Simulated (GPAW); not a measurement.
# How the form of the self-energy moves the gap of TlBr (Pm-3m)

How much does the gap of TlBr (Pm-3m) depend on the approximation to the self-energy?

Calculated with GPAW 26.7.0; PBE and many-body steps on it, plane waves.

## 1. Set-up

It takes space group Pm-3m (No. 221, cubic). Conventional cell: a = 3.980 Å, b = 3.980 Å, c = 3.980 Å, α = 90.00°, β = 90.00°, γ = 90.00°. Nearest to Tl lie 8 Br at 3.45 Å. Br has 8 Tl at 3.45 Å nearest. Farther neighbours and most contacts between anions are not listed.

As a file:

```cif
data_structure
_symmetry_space_group_name_H-M 'Pm-3m'
_symmetry_Int_Tables_number 221
_cell_length_a 3.9800
_cell_length_b 3.9800
_cell_length_c 3.9800
_cell_angle_alpha 90.000
_cell_angle_beta 90.000
_cell_angle_gamma 90.000
_cell_volume 63.04
loop_
_atom_site_label
_atom_site_type_symbol
_atom_site_symmetry_multiplicity
_atom_site_Wyckoff_symbol
_atom_site_fract_x
_atom_site_fract_y
_atom_site_fract_z
_atom_site_occupancy
Tl1 Tl 1 a 0.00000 0.00000 0.00000 1
Br1 Br 1 b 0.50000 0.50000 0.50000 1
```

The cell and positions come from the Crystallography Open Database and are kept as given unless a step says otherwise. Spin-orbit coupling is left out unless a step names it.

## 2. Empty states on the mesh, 4×4×4 mesh, 341 bands

This step: GPAW 26.7.0; DFT, PBE, plane waves, PAW.

The sums over transitions need many empty states on a uniform mesh; this step solves for them.

run.py

```python
import json
import numpy as np
from gpaw.mpi import world
from gpaw import GPAW

calc = GPAW('gs.gpw').fixed_density(kpts={'size': (4, 4, 4), 'gamma': True},
    parallel={'domain': 1, 'band': 1},
    txt='nscf.txt')
calc.diagonalize_full_hamiltonian(nbands=341)
calc.write('full.gpw', mode='all')
res = {}
kpts = calc.get_ibz_k_points()
res['kpts'] = kpts
res['eigenvalues'] = [calc.get_eigenvalues(kpt=k) for k in range(len(kpts))]
res['n_electrons'] = calc.get_number_of_electrons()

if world.rank == 0:
    with open('result.json', 'w') as f:
        json.dump(res, f, default=lambda x: x.tolist())
```

On the command line:

```sh
> mpirun -n 8 gpaw python run.py
```

Numbers of over 12 decimals in the logs are rounded to 6 here.

Output:

```text
Diagonalizing LCAO Hamiltonian
Converting LCAO to pw mode
convergence criteria:
- Maximum integral of absolute [eigenst]ate change: 4e-08 eV^2 / valence electron
maximum number of iterations: 100

SCF iterations
|iter     |     time |      energy | eigst |  dens |
|iter:   1|  |             | +1.06 |       |
|iter:   2|  |             | +0.19 |       |
|iter:   3|  |             | -0.21 |       |
[...]
|iter:   7|  |             | -5.47 |       |
|iter:   8|  |             | -6.49 |       |
|iter:   9|  |             | -7.51c|       |
SCF steps: 9
  __  _  _
 | _ |_)|_||  |
 |__||  | ||/\| - 26.7.0

Input parameters:
  mode=PW(ecut=450.000000),
  convergence={'density': 1e-06, 'bands': -3},
  gpts=array([20, 20, 20]),
  kpts=MonkhorstPack(size=(4, 4, 4), gamma=True),
  maxiter=100,
  nbands=17,
  occupations=Occupations(name='fermi-dirac', width=0.001, fixmagmom=False),
  parallel={'domain': 1, 'band': 1},
  xc=XC(name='PBE')
Matrix size: 1357x1357
# Writing to full.gpw (mode='all')
  [... matrices ...]

timing:  # [seconds]
  Total: 4.642  # ━━━━━━━━━━━━━━━━━━━━━━━━━━━━━━━━━━━━━━━━━━━━━━━━━━━━━━━━━━━
```

It took 7.3 s on 8 MPI ranks of Arm Neoverse V2, shared host; peak memory 2.1 GiB.

This step gave:

- gap: 1.811 eV
- k of the valence top: 0.5, 0, 0
- k of the conduction bottom: 0.5, 0, 0
- least direct gap: 1.811 eV
- k points computed: 10
- lowest point of the top converged band, above the valence top: 163.8196 eV

On this mesh the gap is 1.811 eV.

## 3. G0W0, Godby-Needs plasmon pole

G0W0 replaces the xc potential by the self-energy, built once from these orbitals. Only a window of levels is corrected, while the sums run over the empty bands that the input names.

This step: G0W0 with a vertex from the rALDA kernel on PBE, plane waves, PAW.

run.py

```python
import json
import numpy as np
from gpaw.mpi import world
from gpaw.response.g0w0 import G0W0

gw = G0W0('full.gpw',
    filename='gw',
    kpts=[0, 4],
    bands=(8, 12),
    ecut=175,
    nbands=331,
    integrate_gamma='WS',
    ppa=True,
    xc='rALDA',
    fxc_mode=None,
    fxc_modes=['GWP', 'GWS', 'GWG'],
    do_GW_too=True)
gw.calculate()
res = {mode: {k: v for k, v in r.items() if k != 'sigma_eskwn'}
       for mode, r in gw.all_results.items()}

if world.rank == 0:
    with open('result.json', 'w') as f:
        json.dump(res, f, default=lambda x: x.tolist())
```

On the command line:

```sh
> mpirun -n 8 gpaw python run.py
```

Output:

```text
Using integrator: PointIntegrator
FrequencyGridDescriptor(from 0.000+0.000j to 0.000+27.211j eV, 2 points)
Nonperiodic BCs:  [False False False]
Using integrator: PointIntegrator
FrequencyGridDescriptor(from 0.000+0.000j to 0.000+27.211j eV, 2 points)
Nonperiodic BCs:  [False False False]
  ___  _ _ _
 |   || | | |
 | | || | | |
 |__ ||_____|
 |___|

BZ k-points: Symmetries present (total): 48

  [... matrices ...]
64 k-points: 4 x 4 x 4 Monkhorst-Pack grid + [1/8,1/8,1/8]
10 k-points in the irreducible part of the Brillouin zone
       k-points in crystal coordinates                weights
   0:     0.00000000    0.00000000    0.00000000          1/64
   1:     0.25000000    0.00000000    0.00000000          6/64
   2:     0.25000000    0.25000000    0.00000000         12/64
   3:     0.25000000    0.25000000    0.25000000          8/64
   4:     0.50000000    0.00000000    0.00000000          3/64
   5:     0.50000000    0.25000000    0.00000000         12/64
   6:     0.50000000    0.25000000    0.25000000         12/64
   7:     0.50000000    0.50000000    0.00000000          3/64
   8:     0.50000000    0.50000000    0.25000000          6/64
   9:     0.50000000    0.50000000    0.50000000          1/64

Distributing spins, k-points and bands (1 x 2 x 4) over 8 processes
Number of blocks: 1

Quasi particle states:
k-points (IBZ indices): [0, 4]
Band range: (8, 12)
  [... matrices ...]
Computational parameters:
Plane wave cut-off: 175 eV
Number of bands: 331
Coulomb cutoff: None
Broadening: 0.1 eV

fxc modes: GW, GWG, GWP, GWS
Kernel: rALDA
Using Godby-Needs plasmon-pole approximation:
  Fitting energy: i*E0, E0 = 1.000 Hartree
Summing all q:

Calculating screened Coulomb potential
No Coulomb truncation
FrequencyGridDescriptor(from 0.000+0.000j to 0.000+27.211j eV, 2 points)
Removing empty qpoint cache files...

Calculating chi0 body with:
    Ground state adapter containing:
    Number of spins: 1
    Number of kpoints: 64
    Number of irreducible kpoints: 10
    Number of completely occupied states: 10
    Number of partially occupied states: 10
    Occupied states memory: 1.220703125 M / cpu

    Linear response parametrization:
    q_c: [0.0, 0.0, 0.0]
    Number of frequency points: 2
    Planewave cutoff: 175.0
    Number of bands: 331
    Number of planewaves: 341
    Broadening (eta): 1e-06
    comm.size: 8
    kncomm.size: 8
    blockcomm.size: 1

    Memory estimate of potentially large arrays:
        chi0_wGG: 3.548615 M / cpu
Integrating chi0 body.

Symmetries of q_c:
    Direct symmetries (Uq -> q): 48
    Indirect symmetries (TUq -> q): 0
In total 48 allowed symmetries.

  [... matrices ...]
10 groups of equivalent kpoints. 84.375% reduction.

Integral kind: response function
Integrating chi0 head and wings.

Symmetries of q_c:
    Direct symmetries (Uq -> q): 48
    Indirect symmetries (TUq -> q): 0
In total 48 allowed symmetries.

  [... matrices ...]
10 groups of equivalent kpoints. 84.375% reduction.

Integral kind: response function wings
Calculating rALDA kernel at 175.0 eV cutoff
q point 0 complete
q point 1 complete
q point 2 complete
q point 3 complete
q point 4 complete
q point 5 complete
q point 6 complete
q point 7 complete
q point 8 complete
q point 9 complete

Calculating chi0 body with:
    Ground state adapter containing:
    Number of spins: 1
[... the further q-points ...]

Results:
f:      Occupation numbers
eps:     KS-eigenvalues [eV]
vxc:     KS vxc [eV]
exx:     Exact exchange [eV]
sigma:   Self-energies [eV]
dsigma:  Self-energy derivatives
Z:       Renormalization factors
qp:      QP-energies [eV]

k-point 0 (0): (0.000, 0.000, 0.000)                GWP
band       f     eps     vxc     exx   sigma  dsigma       Z      qp
                                                                  GWP
   8   1.000   1.839 -15.021 -18.730   2.330  -0.296   0.772   0.774
   9   1.000   1.839 -15.021 -18.730   2.330  -0.296   0.772   0.774
  10   0.000  10.163  -9.274  -5.135  -4.280  -0.230   0.813  10.049
  11   0.000  10.163  -9.274  -5.135  -4.280  -0.230   0.813  10.049
                                                                  GWS
   8   1.000   1.839 -15.021 -18.730   2.749  -0.257   0.796   1.074
   9   1.000   1.839 -15.021 -18.730   2.749  -0.257   0.796   1.074
[...]
GWG
[...]
GW
[...]
k-point 1 (4): (0.500, 0.000, 0.000)                GWP
band       f     eps     vxc     exx   sigma  dsigma       Z      qp
                                                                  GWP
[...]
GWS
[...]
GWG
[...]
GW
[...]
9   1.000   3.171 -16.654 -18.881   1.092  -0.252   0.798   2.266
  10   0.000   4.983 -10.224  -6.880  -3.210  -0.209   0.827   5.093
  11   0.000   8.878 -11.053  -6.604  -3.927  -0.220   0.820   9.306
```

Elapsed: 6.6 min, on 8 MPI ranks; peak memory 7.7 GiB.

Numbers from this step:

| Item | Value |
| --- | --- |
| gap with the vertex in the polarisability | 2.752 eV |
| gap with the vertex in the self-energy | 2.965 eV |
| gap with the vertex in both | 2.896 eV |
| G0W0 gap on the points computed | 2.827 eV |
| least direct G0W0 gap on the computed points | 2.827 eV |
| Z at the valence top | 0.7984 |
| Z at the conduction bottom | 0.8270 |
| starting gap on the mesh | 1.811 eV |
| k of the valence top | 0.5, 0, 0 |
| k of the conduction bottom | 0.5, 0, 0 |

The gap on the mesh goes from 1.81 eV to 2.83 eV, a correction of +1.02 eV.

## 4. G0W0 with rALDA vertex

Edit run.py of step 3 so:

```diff
@@ -9,4 +9,4 @@
     bands=(8, 12),
-    ecut=175,
-    nbands=331,
+    ecut=105,
+    nbands=154,
     integrate_gamma='WS',
@@ -14,5 +14,3 @@
     xc='rALDA',
-    fxc_mode=None,
-    fxc_modes=['GWP', 'GWS', 'GWG'],
-    do_GW_too=True)
+    fxc_mode='GWG')
 gw.calculate()
```

On the command line:

```sh
> mpirun -n 8 gpaw python run.py
```

Output:

```text
Using integrator: PointIntegrator
FrequencyGridDescriptor(from 0.000+0.000j to 0.000+27.211j eV, 2 points)
Nonperiodic BCs:  [False False False]
Using integrator: PointIntegrator
FrequencyGridDescriptor(from 0.000+0.000j to 0.000+27.211j eV, 2 points)
Nonperiodic BCs:  [False False False]
  ___  _ _ _
 |   || | | |
 | | || | | |
 |__ ||_____|
 |___|

BZ k-points: Symmetries present (total): 48

  [... matrices ...]
64 k-points: 4 x 4 x 4 Monkhorst-Pack grid + [1/8,1/8,1/8]
10 k-points in the irreducible part of the Brillouin zone
       k-points in crystal coordinates                weights
   0:     0.00000000    0.00000000    0.00000000          1/64
   1:     0.25000000    0.00000000    0.00000000          6/64
   2:     0.25000000    0.25000000    0.00000000         12/64
[...]
8:     0.50000000    0.50000000    0.25000000          6/64
   9:     0.50000000    0.50000000    0.50000000          1/64

Distributing spins, k-points and bands (1 x 2 x 4) over 8 processes
Number of blocks: 1

Quasi particle states:
k-points (IBZ indices): [0, 4]
Band range: (8, 12)
  [... matrices ...]
Computational parameters:
Plane wave cut-off: 105 eV
Number of bands: 154
Coulomb cutoff: None
Broadening: 0.1 eV

fxc modes: GWG
Kernel: rALDA
Using Godby-Needs plasmon-pole approximation:
  Fitting energy: i*E0, E0 = 1.000 Hartree
Summing all q:

Calculating screened Coulomb potential
No Coulomb truncation
FrequencyGridDescriptor(from 0.000+0.000j to 0.000+27.211j eV, 2 points)
Removing empty qpoint cache files...

Calculating chi0 body with:
    Ground state adapter containing:
    Number of spins: 1
    Number of kpoints: 64
    Number of irreducible kpoints: 10
    Number of completely occupied states: 10
    Number of partially occupied states: 10
[...]
Linear response parametrization:
    q_c: [0.0, 0.0, 0.0]
    Number of frequency points: 2
    Planewave cutoff: 105.0
    Number of bands: 154
    Number of planewaves: 171
    Broadening (eta): 1e-06
    comm.size: 8
    kncomm.size: 8
    blockcomm.size: 1

    Memory estimate of potentially large arrays:
        chi0_wGG: 0.892365 M / cpu
Integrating chi0 body.

Symmetries of q_c:
    Direct symmetries (Uq -> q): 48
    Indirect symmetries (TUq -> q): 0
In total 48 allowed symmetries.

  [... matrices ...]
10 groups of equivalent kpoints. 84.375% reduction.

Integral kind: response function
Integrating chi0 head and wings.

Symmetries of q_c:
    Direct symmetries (Uq -> q): 48
    Indirect symmetries (TUq -> q): 0
In total 48 allowed symmetries.

  [... matrices ...]
10 groups of equivalent kpoints. 84.375% reduction.

Integral kind: response function wings
Calculating rALDA kernel at 105.0 eV cutoff
q point 0 complete
q point 1 complete
q point 2 complete
[...]
q point 8 complete
q point 9 complete

Calculating chi0 body with:
    Ground state adapter containing:
    Number of spins: 1
[... the further q-points ...]

Results:
f:      Occupation numbers
eps:     KS-eigenvalues [eV]
vxc:     KS vxc [eV]
exx:     Exact exchange [eV]
sigma:   Self-energies [eV]
dsigma:  Self-energy derivatives
Z:       Renormalization factors
qp:      QP-energies [eV]

k-point 0 (0): (0.000, 0.000, 0.000)                GWG
band       f     eps     vxc     exx   sigma  dsigma       Z      qp
                                                                  GWG
   8   1.000   1.839 -15.021 -18.730   2.896  -0.268   0.789   1.197
   9   1.000   1.839 -15.021 -18.730   2.896  -0.268   0.789   1.197
  10   0.000  10.163  -9.274  -5.135  -3.505  -0.197   0.835  10.693
[...]
k-point 1 (4): (0.500, 0.000, 0.000)                GWG
band       f     eps     vxc     exx   sigma  dsigma       Z      qp
                                                                  GWG
[...]
10   0.000   4.983 -10.224  -6.880  -2.653  -0.192   0.839   5.562
  11   0.000   8.878 -11.053  -6.604  -3.334  -0.199   0.834   9.808
```

Run time: 51 s. Hardware: 8 MPI ranks; peak memory 4.5 GiB; 6.8 min of CPU time.

Numbers from this step:

| Property | Result |
| --- | --- |
| quasiparticle gap on the points computed | 2.833 eV |
| least direct quasiparticle gap on the computed points | 2.833 eV |
| Z at the valence top | 0.8066 |
| Z at the conduction bottom | 0.8388 |
| starting gap on the mesh | 1.811 eV |
| k of the valence top | 0.5, 0, 0 |
| k of the conduction bottom | 0.5, 0, 0 |

Against G0W0 in GPAW (4×4×4 mesh, 331 bands, screening to 175 eV, Godby-Needs plasmon pole), the gap moves by +0.006 eV.

## 5. The runs together

Times are wall times on 8 MPI ranks of Arm Neoverse V2, shared host, good to a factor of about two.

| run | mesh | bands | screening cutoff (eV) | DFT gap (eV) | gap on the mesh (eV) | direct (eV) | time |
| --- | --- | --- | --- | --- | --- | --- | --- |
| G0W0, Godby-Needs plasmon pole | 4×4×4 | 331 | 175 | 1.811 | 2.827 | 2.827 | 6.6 min |
| G0W0 with rALDA vertex | 4×4×4 | 154 | 105 | 1.811 | 2.833 | 2.833 | 51 s |

## 6. Summary of results

```
G0W0, Godby-Needs plasmon pole : 2.827 eV
G0W0 with rALDA vertex         : 2.833 eV
known limits                   : not at the basis limit; no spin-orbit coupling; coarse k mesh
```

G0W0 with rALDA vertex: +0.006 eV against G0W0, Godby-Needs plasmon pole, at other bands or cutoff, so not like for like. With the rALDA kernel as a vertex the gap is 2.75 eV (in the polarisability), 2.96 eV (in the self-energy) and 2.90 eV (in both), against 2.83 eV without. Bands and cutoff are finite, so the gap is not at the basis limit. The miss can reach some tenths of an eV and take either sign; the mesh is an error of its own. These stock PAW sets were not made for GW; the filled d or f shell of Br lies in the frozen core, which bears on start and correction. In the G0W0 runs levels were corrected at 2 k points alone, so a gap called «on the mesh» is the least over those, and an edge elsewhere would be missed. The 4×4×4 mesh is coarse for this cell, which bears on the long-range parts of exchange and screening. Where an edge is built on 6p states of lead, bismuth or thallium, scalar-relativistic gaps usually stand too wide, by a few tenths to over one eV. The many-body steps are scalar-relativistic: spin-orbit coupling is not in them.

[Paths, hosts, dates, memory and timing lines, banners, echoed tables and standing remarks are left out of the program output.]

[Logs are printed without paths, hosts, clocks, repeated set-up lines and the standing remarks that a program may print on its own settings, such as how far it seeks lower states.]

[Runs of the session that timed out or met a known fault of the program may be left out.]

[Hosts, paths, dates, database ids (printed as entryN), source tags and the programs' standing remarks are cut or masked in the printed files.]
